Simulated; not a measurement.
# λ, α²F and ρ(T) of MoP2 (Cmc2_1), part 2 of 3

The plan: relax MoP2 (Cmc2_1), check its phonons, and, if the lattice is stable, compute its Eliashberg function and ρ(T).

DFT PBEsol, scalar-relativistic, plane waves, PAW; PAW set soft_1.

So far. Step 2 (Relaxing cell and atoms): The largest force is now 0.0038 eV/Å and the largest stress component 0.023 GPa. Step 3 (Tight relaxation): The largest force is now 2.2e-4 eV/Å and the largest stress component 0.0028 GPa, small enough for phonons. The relaxed cell has a, b, c = 3.124, 11.144, 4.951 Å (conventional setting).

**4. Phonons: q 2×2×2, k 6×6×4**

Couplings are defined for a stable lattice alone, so phonons come first.

File input.yaml:

```yaml
crystal:
  lattice:
    - [1.5618560642, -5.5722339576, 0.0]
    - [1.5618560642, 5.5722339576, 0.0]
    - [0.0, 0.0, 4.951238737]
  atoms:
    - { symbol: Mo, position: [0.9066726033, 0.0933273967, 0.4976899963] }
    - { symbol: Mo, position: [0.0933273967, 0.9066726033, 0.9976899963] }
    - { symbol: P, position: [0.569915514, 0.430084486, 0.3798942981] }
    - { symbol: P, position: [0.430084486, 0.569915514, 0.8798942981] }
    - { symbol: P, position: [0.2967425304, 0.7032574696, 0.1974167155] }
    - { symbol: P, position: [0.7032574696, 0.2967425304, 0.6974167155] }
kpoints:
  mp_grid: { grid: [6, 6, 4] }
hamiltonian:
  xc: pbesol
  pseudopotentials: { kind: paw, paw: { folder: soft_1 }, xc_functional: pbe }
scf:
  occupations: { method: methfessel_paxton, width: 0.2 }
output:
  eigenvalues: true
phonons:
  method: dfpt
  qmesh: [2, 2, 2]
  temperatures: { t_max: 1000, t_step: 50 }
  qpath:
    path:
      - [[0.0, 0.0, 0.0], [-0.5, 0.5, 0.0], [-0.26964099, 0.73035901, 0.0]]
      - [[0.26964099, 0.26964099, 0.0], [0.0, 0.0, 0.0], [0.0, 0.0, 0.5], [0.26964099, 0.26964099, 0.5]]
      - [[-0.26964099, 0.73035901, 0.5], [-0.5, 0.5, 0.5], [-0.5, 0.5, 0.0]]
      - [[0.0, 0.0, 0.0], [0.0, 0.5, 0.0], [0.0, 0.5, 0.5], [0.0, 0.0, 0.5], [-0.5, 0.5, 0.5]]
    npoints: 10
```

The run is started by

```sh
$ dft run input.yaml --threads 8 --pin off --max-ram 20480MiB --backend cpu --events-out ev --progress --plain --runs-dir out
```

Numbers of over 12 decimals in the logs are rounded to 6 here.

Output:

```text
Warning: phonons: the dynamical matrix that this run interpolates holds no multipole term above the dipole-dipole one, and a site of this crystal is no centre of inversion, so its interpolated transverse optical and acoustic branches and sound speeds can stay off near Gamma, and the density of states and the thermodynamics with them. What a run solves at a wave vector of phonons.qpoints, Gamma apart, where the deck admits one, is free of this, and under fd what a larger phonons.supercell samples
[...]
Crystal: 6 atoms, lattice volume = 86.182 Å³
Basis set: ecut = 420 eV, 1687 PW (Γ), exchange–correlation on 80×80×72 points (8 copies of the dense FFT grid, shifted against one another)
Bands: 30, of which v1, the nominal top of the filled ones, is band 24 counted from 1 (23 counted from 0)
Symmetry: 4 space group operations
k-points: 39 of 144 (time reversal used)
[...]
SCF iter   1: F=—  HF=-12760.707510 eV  |F-HF|=—  |Δ(HF+E_count)|=         —  Δρ=8.24e-2  dr2=7.49e0  ethr=3.10e-3  ⟨swp⟩=6.6  Hψ=5600  notcnv=0
[...]
SCF iter  10: F=-12758.949575 eV  HF=-12758.949575 eV  |F-HF|=5.46e-12  |Δ(HF+E_count)|=  4.55e-11  S|Δr|=    0.00e0  Δρ=9.08e-8  dr2=5.50e-12  ethr=1.00e-12  ⟨swp⟩=9.3  Hψ=6825  notcnv=0
SCF 1 converged in 10 iterations: F = -12758.949575 eV  dr2 = 5.50e-12
[...]
SCF iter   1: F=—  HF=-12758.949575 eV  |F-HF|=—  |Δ(HF+E_count)|=         —  Δρ=6.92e-7  dr2=4.03e-10  ethr=1.53e-7  ⟨swp⟩=3.9  Hψ=9054  notcnv=0
eigensolver tolerance schedule: the retry pair's looser diagonalisation over-reported the residual by 182373.09 of it (diagonalisation noise at an unbounded share of the residual, at the tolerance the schedule requests for it); recorded, not acted on — ethr = c·dr2/N_el stays at c = 1.0e-1
[...]
SCF iter   2: F=—  HF=-12758.949575 eV  |F-HF|=—  |Δ(HF+E_count)|=   3.11e-7  S|Δr|=    0.00e0  Δρ=3.13e-7  dr2=8.66e-11  ethr=1.00e-12  ⟨swp⟩=3.8  Hψ=3351  notcnv=0
[...]
SCF iter   4: F=-12758.949575 eV  HF=-12758.949575 eV  |F-HF|=3.64e-12  |Δ(HF+E_count)|=  1.09e-11  S|Δr|=    0.00e0  Δρ=7.06e-8  dr2=4.33e-12  ethr=1.00e-12  ⟨swp⟩=2.3  Hψ=2984  notcnv=0
SCF 2 converged in 4 iterations: F = -12758.949575 eV  dr2 = 4.33e-12
phonons: the bands overlap, so this run is a metal and interpolates without the dipole-dipole term. If the crystal is really an insulator or semiconductor, its LO-TO splitting is missing
NSCF: frozen V_eff on 39 k-points
[...]
DFPT response loops at q = (0, 0, 0) (fractional): preconditioner auto → Kerker (q_TF=auto, 2.475 Å⁻¹) (partly filled bands, converged f_vac=0.000); β = 1.00, the filter's whole step (`scf.mixing.beta` (0.50) is not read by the response loops under this deck's `scf.mixing.preconditioner`; to damp them name `kerker` or `kerker_dos`, under which they read `scf.mixing.beta`, and type it under 1.00, their step now; both keys bind the ground state too); Broyden in place of MSR1
[...]
SCF converged after 10 iterations
Stability not checked: this state was not tested for a lower state beside it, because cold or Methfessel-Paxton smearing, or corrected tetrahedra, fill the levels in a way that the test cannot read (fill_not_monotonic; see scf.lower_state_search)
Free energy (F): -12758.949575 eV
[...]
Internal energy: -12758.949144 eV  (E = F + TS)
E sigma→0 (E₀):  -12758.949467 eV
Entropy (-TS):   -0.000431 eV (-0.072 meV/atom)
Fermi energy:    14.940390 eV
[...]
--- Band table (eV; the first three rows and the last of 39) ---
  k-point 0: bands = [... 20 lower, 12.9313, 13.4989, 13.7147, 14.0856, 15.3003, 15.9907, 16.3115, 16.7992, ... 2 higher]
  k-point 1: bands = [... 20 lower, 13.6644, 13.6846, 13.8146, 14.5472, 15.5806, 16.0754, 16.6895, 17.3735, ... 2 higher]
  k-point 2: bands = [... 20 lower, 13.8585, 13.8585, 14.6518, 14.6518, 15.9448, 15.9448, 17.1407, 17.1407, ... 2 higher]
  k-point 38: bands = [... 20 lower, 13.3196, 13.3196, 13.8569, 13.8569, 16.1050, 16.1050, 17.5653, 17.5653, ... 2 higher]
--- Phonons (Γ-DFPT): 9 representative perturbations + reference (Σ response iterations 27) ---
  ASR residual: 4.490e-5 → 0.000e0 eV/Å²; symmetrization residual: 2.454e-6 eV/Å²
  ASR residual per site (eV/Å²): 3.78e-5 3.78e-5 4.49e-5 4.49e-5 2.75e-5 2.75e-5
  Γ frequencies (cm⁻¹): 0.00 0.00 0.00 216.24 218.40 229.50 249.54 250.94 273.55 292.21 309.48 338.90 346.23 374.89 385.94 433.46 502.59 529.80
--- Phonons (arbitrary-q DFPT): 6 irreducible q on the 2×2×2 mesh ---
  q = [0.0000, 0.0000, 0.0000] (star 1, of the zone-centre solve; hermiticity 2.44e-7, symmetrization 2.43e-14): -0.00 -0.00 0.00 216.24 218.40 229.50 249.54 250.94 273.55 292.21 309.48 338.90 346.23 374.89 385.94 433.46 502.59 529.80
  q = [0.0000, 0.0000, -0.5000] (star 1, 9 solved perturbations on 47 of 144 k-point pairs; hermiticity 6.01e-7, symmetrization 7.22e-14): 148.01 148.01 157.60 157.60 205.23 205.23 253.85 253.85 272.47 272.47 308.51 308.51 373.64 373.64 425.87 425.87 537.44 537.44
[...]
sum rule: each row above includes the acoustic sum rule's correction from the zone centre's row sums; it moved no ω² by more than (0.63 cm⁻¹)²
  mesh force constants: q→R imaginary residual 0.00e0; ASR residual 4.490e-5 → 0.000e0 eV/Å²; symmetrization residual 8.882e-16 eV/Å²
  interpolated dispersion: 114 rows × 18 modes
  density of states and harmonic sums: on the 20×20×14 q-mesh, interpolated from the force constants of a 2×2×2 supercell (no non-analytic term)
  largest difference from the sums on the solved wave vectors: F 6.36e-2 eV, S 9.59e-5 and C_V 3.23e-5 eV/K
  zero-point energy: 0.338990 eV/cell   skipped modes (ω ≤ 0): 3   left out of the sums: 2.98e-5 of the cell's modes: C_V's classical limit lies that fraction below 3 k_B per atom; for a crystal, a wire or a layer, F and S can be off by more, and a phonons.interpolated_qmesh denser along its periods is the remedy for the sampling
```

Elapsed: 1.9 min, on 8 threads of Arm Neoverse V2, shared host; peak memory 1 GiB.

In the SCF lines HF is the Harris–Foulkes energy and dr2 the Hartree energy of the density residual, in eV; the loop may stop once dr2 is under the threshold and the program's other checks hold. Hψ counts applications of the Hamiltonian.

Numbers from this step:

- zero point energy: 0.3390 eV/cell
- share of imaginary modes in the plain interpolation between solved wavevectors: 0
- highest frequency, solved or plainly interpolated: 539.5 cm⁻¹
- Debye temperature (second moment): 598 K

Solved on the 2×2×2 mesh alone; all other wavevectors are interpolated. The phonon branches at the labelled points (cm⁻¹):

| point | branch 1 | branch 2 | branch 3 | branch 4 | branch 15 | branch 16 | branch 17 | branch 18 |
| --- | --- | --- | --- | --- | --- | --- | --- | --- |
| Γ | 0 | 0 | 0 | 216 | 386 | 434 | 503 | 530 |
| halfway | 70 | 76 | 120 | 192 | 394 | 435 | 506 | 528 |
| Y | 112 | 131 | 157 | 163 | 424 | 426 | 508 | 526 |
| halfway | 161 | 176 | 178 | 190 | 392 | 414 | 498 | 517 |
| C0 | 190 | 208 | 213 | 228 | 388 | 405 | 485 | 508 |
| jump to Σ0 | 190 | 208 | 213 | 228 | 388 | 405 | 485 | 508 |
| halfway | 124 | 130 | 194 | 225 | 400 | 408 | 492 | 517 |
| Γ | 0 | 0 | 0 | 216 | 386 | 434 | 503 | 530 |
| halfway | 82 | 88 | 120 | 193 | 398 | 436 | 518 | 536 |
| Z | 148 | 148 | 158 | 158 | 426 | 426 | 537 | 537 |
| halfway | 163 | 163 | 195 | 195 | 405 | 405 | 517 | 517 |
| A0 | 181 | 181 | 222 | 222 | 394 | 394 | 501 | 501 |
| jump to E0 | 181 | 181 | 222 | 222 | 394 | 394 | 501 | 501 |
| halfway | 177 | 177 | 214 | 214 | 395 | 395 | 520 | 520 |
| T | 159 | 159 | 162 | 162 | 409 | 409 | 535 | 535 |
| halfway | 132 | 145 | 153 | 168 | 417 | 418 | 520 | 533 |
| Y | 112 | 131 | 157 | 163 | 424 | 426 | 508 | 526 |
| jump to Γ | 0 | 0 | 0 | 216 | 386 | 434 | 503 | 530 |
| halfway | 122 | 126 | 190 | 220 | 397 | 411 | 493 | 518 |
| S | 200 | 202 | 218 | 223 | 391 | 404 | 484 | 508 |
| halfway | 186 | 190 | 221 | 224 | 391 | 402 | 490 | 506 |
| R | 177 | 177 | 220 | 220 | 395 | 395 | 500 | 500 |
| halfway | 164 | 164 | 195 | 195 | 406 | 406 | 519 | 519 |
| Z | 148 | 148 | 158 | 158 | 426 | 426 | 537 | 537 |
| halfway | 155 | 155 | 155 | 155 | 418 | 418 | 536 | 536 |
| T | 159 | 159 | 162 | 162 | 409 | 409 | 535 | 535 |

Among the solved wavevectors the lowest mode, translations apart, is 112 cm⁻¹, so these are real on this k mesh.

**5. Coupling and resistivity: q 2×2×2, k 6×6×4, scattering 8×8×8**

The cheapest meshes give a first estimate and the cost of a run.

input.yaml, as its differences from that of step 4:

```diff
@@ -32 +32,6 @@
     npoints: 10
+  electrical_resistivity:
+    mesh: [8, 8, 8]
+    temperatures: [20.0, 50.0, 80.0, 100.0, 150.0, 200.0, 273.0, 300.0, 400.0, 500.0, 600.0, 800.0]
+  superconductivity: { mesh: [8, 8, 8], eliashberg_equations: false }
+  electron_occupations: "off"
```

Output:

```text
[...]
Crystal: 6 atoms, lattice volume = 86.182 Å³
Basis set: ecut = 420 eV, 1687 PW (Γ), exchange–correlation on 80×80×72 points (8 copies of the dense FFT grid, shifted against one another)
Bands: 30, of which v1, the nominal top of the filled ones, is band 24 counted from 1 (23 counted from 0)
Symmetry: 4 space group operations
k-points: 39 of 144 (time reversal used)
[...]
SCF iter   1: F=—  HF=-12760.707510 eV  |F-HF|=—  |Δ(HF+E_count)|=         —  Δρ=8.24e-2  dr2=7.49e0  ethr=3.10e-3  ⟨swp⟩=6.6  Hψ=5600  notcnv=0
[...]
SCF iter  10: F=-12758.949575 eV  HF=-12758.949575 eV  |F-HF|=5.46e-12  |Δ(HF+E_count)|=  4.55e-11  S|Δr|=    0.00e0  Δρ=9.08e-8  dr2=5.50e-12  ethr=1.00e-12  ⟨swp⟩=9.3  Hψ=6825  notcnv=0
SCF 1 converged in 10 iterations: F = -12758.949575 eV  dr2 = 5.50e-12
[...]
SCF iter   4: F=-12758.949575 eV  HF=-12758.949575 eV  |F-HF|=3.64e-12  |Δ(HF+E_count)|=  1.09e-11  S|Δr|=    0.00e0  Δρ=7.06e-8  dr2=4.33e-12  ethr=1.00e-12  ⟨swp⟩=2.3  Hψ=2984  notcnv=0
SCF 2 converged in 4 iterations: F = -12758.949575 eV  dr2 = 4.33e-12
[...]
SCF iter   1: F=—  HF=-12760.707510 eV  |F-HF|=—  |Δ(HF+E_count)|=         —  Δρ=8.24e-2  dr2=7.49e0  ethr=3.10e-3  ⟨swp⟩=6.6  Hψ=5600  notcnv=0
[...]
SCF iter  10: F=-12758.949575 eV  HF=-12758.949575 eV  |F-HF|=1.82e-12  |Δ(HF+E_count)|=  4.55e-11  S|Δr|=    0.00e0  Δρ=9.07e-8  dr2=5.48e-12  ethr=1.00e-12  ⟨swp⟩=1.8  Hψ=3314  notcnv=0
SCF 3 converged in 10 iterations: F = -12758.949575 eV  dr2 = 5.48e-12
[...]
SCF converged after 10 iterations
[...]
Free energy (F): -12758.949575 eV
[...]
Internal energy: -12758.949144 eV  (E = F + TS)
E sigma→0 (E₀):  -12758.949467 eV
Entropy (-TS):   -0.000431 eV (-0.072 meV/atom)
Fermi energy:    14.940390 eV
[...]
--- Band table (eV; the first three rows and the last of 39) ---
  k-point 0: bands = [... 20 lower, 12.9313, 13.4989, 13.7147, 14.0856, 15.3003, 15.9907, 16.3115, 16.7992, ... 2 higher]
  k-point 1: bands = [... 20 lower, 13.6644, 13.6846, 13.8146, 14.5472, 15.5806, 16.0754, 16.6895, 17.3735, ... 2 higher]
  k-point 2: bands = [... 20 lower, 13.8585, 13.8585, 14.6518, 14.6518, 15.9448, 15.9448, 17.1407, 17.1407, ... 2 higher]
  k-point 38: bands = [... 20 lower, 13.3196, 13.3196, 13.8569, 13.8569, 16.1050, 16.1050, 17.5653, 17.5653, ... 2 higher]
[...]
ASR residual: 4.464e-5 → 0.000e0 eV/Å²; symmetrization residual: 1.681e-7 eV/Å²
  ASR residual per site (eV/Å²): 4.46e-5 4.46e-5 4.11e-5 4.11e-5 2.51e-5 2.51e-5
[...]
--- Phonons (arbitrary-q DFPT): 6 irreducible q on the 2×2×2 mesh ---
[...]
interpolated dispersion: 114 rows × 18 modes
[...]
--- Electrical resistivity: potentials and phonons of a 2×2×2 supercell ---
  scattering by harmonic phonons alone, with no dipole-dipole term; scattering by other electrons, impurities, surfaces and spin disorder is left out, and so is spin–orbit coupling
  the resistivity is that of a variational response, whose dependence on the energy is improved iteratively
  at the Fermi level of each mesh (of a tensor a third of its trace):
           mesh   spin    states/(eV spin)  plasma energy (eV)         λ      λ_tr    ħω_log (meV)
          8×8×8                     0.5208              1.9234    0.1700    0.1605          29.847
          4×4×4                     0.4343              1.7150    0.1275    0.1379          31.138
  resistivity on the deck's mesh, µΩ·cm:
     T (K)       trace/3  mesh converged            xx            yy            zz    lowest order   relaxation time
     20.00     4.3452e-3              no     5.2752e-3     5.2166e-3     2.5437e-3       8.2805e-3         5.8034e-3
     50.00     4.4295e-1              no     5.0782e-1     5.7573e-1     2.4532e-1       7.4578e-1         4.9402e-1
     80.00      2.6783e0              no      3.0882e0      3.5174e0      1.4294e0        3.8388e0          2.7960e0
    100.00      5.4081e0              no      6.2376e0      7.1321e0      2.8547e0        7.1070e0          5.5296e0
    150.00      1.5106e1              no      1.7304e1      2.0093e1      7.9198e0        1.7349e1          1.5073e1
    200.00      2.6282e1              no      2.9914e1      3.5116e1      1.3816e1        2.8369e1          2.5976e1
    273.00      4.2259e1              no      4.7835e1      5.6530e1      2.2412e1        4.4003e1          4.1533e1
    300.00      4.7890e1              no      5.4146e1      6.4025e1      2.5498e1        4.9560e1          4.7016e1
    400.00      6.7491e1              no      7.6197e1      8.9749e1      3.6526e1        6.9125e1          6.6096e1
    500.00      8.5423e1              no      9.6608e1      1.1258e2      4.7079e1        8.7289e1          8.3544e1
    600.00      1.0198e2              no      1.1578e2      1.3286e2      5.7296e1        1.0427e2          9.9645e1
    800.00      1.3193e2              no      1.5148e2      1.6734e2      7.6971e1        1.3556e2          1.2874e2
  mean free path at 20 K (of a tensor a third of its trace): 227246 nm by what each carries, 148014 by the Fermi surface alone
  Hall coefficient in a weak field at 20 K (a third of the trace): -3.640e-9 m³/C (how far it moves between the two finest meshes is not known); by each state's relaxation time: -4.019e-9 m³/C; by a constant relaxation time: -2.344e-9 m³/C
[...]
the resistivity times a path that all electrons share, by the Fermi surface of the deck's mesh alone (a third of the trace): 6.533e-15 Ω·m²
  not converged in the mesh (λ; λ_tr; the resistivity at 20 K by 86.79 %; the resistivity at 50 K by 48.29 %; the resistivity at 80 K by 45.20 %; the resistivity at 100 K by 43.13 %; the resistivity at 150 K by 35.82 %; the resistivity at 200 K by 32.71 %; the resistivity at 273 K by 32.38 %; the resistivity at 300 K by 32.71 %; the resistivity at 400 K by 34.26 %; the resistivity at 500 K by 35.02 %; the resistivity [...]
  vibrations of 8 cells: unjudged by the run; compare a larger repeat
  the changes of the potential over all sites missed a rigid shift's by 0.00 % (the site terms' by 0.03 %)
  between the force constants' wavevectors the phonons are obtained by Fourier interpolation alone: phonons.electron_occupations is off
--- Superconductivity: potentials and phonons of a 2×2×2 supercell ---
  pairing by harmonic phonons, in the closed forms alone; spin fluctuations are left out, and so is spin–orbit coupling
           mesh         λ    ħω_log (meV)  μ* declared at (meV)
          8×8×8    0.1700          29.847               33.965
          4×4×4    0.1275          31.138               34.731
  λ by the species' shares of the modes' patterns: Mo 0.0794, P 0.0906
  transition temperature on the deck's mesh (K), isotropic and anisotropic, restricted to the Fermi surface (FSR) and over the full bandwidth (FBW), and the last with the density of states resolved in a narrower window:
        μ*   McMillan   Allen–Dynes      iso. FSR      iso. FBW    aniso. FSR    aniso. FBW  narrow window
      0.08      0.000         0.000             -             -             -             -              -
      0.10      0.000         0.000             -             -             -             -              -
      0.12      0.000         0.000             -             -             -             -              -
      0.13      0.000         0.000             -             -             -             -              -
      0.14      0.000         0.000             -             -             -             -              -
      0.16          -             -             -             -             -             -              -
      0.20          -             -             -             -             -             -              -
  not judged without the Eliashberg equations: between neighbouring meshes, the two finest first, λ moves by 25.02 %
  vibrations of 8 cells: unjudged by the run; compare a larger repeat
[...]
```

Wall time 2.8 min (8 threads); peak memory 1.3 GiB.

Numbers from this step:

```yaml
resistivity_at_300_k: 47.89 μΩ cm, mean of the axes
coupling_constant_lambda: 0.17
density_of_states_at_the_fermi_level: 0.5208 states/eV a spin and cell
log_mean_phonon_energy_omega_log: 29.85 meV
transport_coupling_constant_lambda_tr: 0.1721, 0.1587, 0.1506 (xx, yy, zz)
drude_plasma_energy: 1.749, 1.526, 2.39 eV (xx, yy, zz)
resistivity_times_mean_free_path: 52.13, 109.4, 34.48 × 10⁻¹⁶ Ω m² (xx, yy, zz)
second_moment_phonon_energy_omega: 33.97 meV
```

Some points of the scattering mesh along the symmetry lines, up to three branches each (those of largest λ), at most 39 rows; the frequencies are those of the scattering step, which can differ from the solved and plainly interpolated ones; single rows converge slowly. Mode couplings:

```
  q1    q2     q3  branch  ħω (meV)      λ_q  half width (meV)
   0     0  0.125       6     27.85    0.101             0.128
   0     0  0.125      10      35.9   0.0861             0.182
   0     0  0.125      13     43.51   0.0262            0.0813
-0.5   0.5   0.25       2     17.97   0.0567            0.0299
-0.5   0.5   0.25       5     25.21    0.197             0.204
-0.5   0.5   0.25      16      51.8   0.0322             0.142
   0   0.5      0       3     27.03   0.0492            0.0588
   0   0.5      0       8     34.06   0.0378            0.0717
   0   0.5      0      12     41.35   0.0384             0.107
   0  0.25    0.5       5     28.17  8.09e-4           0.00105
   0  0.25    0.5       6     28.17  8.09e-4           0.00105
   0  0.25    0.5      15     50.27  7.48e-4           0.00309
-0.5   0.5    0.5      13     46.66  2.83e-5           1.01e-4
-0.5   0.5    0.5      14     46.66  2.83e-5           1.01e-4
-0.5   0.5    0.5      15     50.68  2.16e-5           9.07e-5
```

By its own test the run is not converged in the mesh. λ = 0.17 and 47.9 μΩ cm at 300 K. The run's own test puts 33 % between its two finest meshes on the component of the resistivity at 300 K that moves most, so it is not converged. By the run's own test λ moves by 25 % between its two finest scattering meshes.

(Continued in part 3 of 3.)

[Logs are printed without paths, hosts, clocks, repeated set-up lines and the standing remarks that a program may print on its own settings, such as how far it seeks lower states.]

[Hosts, paths, dates, database ids (printed as entryN), source tags and the programs' standing remarks are cut or masked in the printed files.]
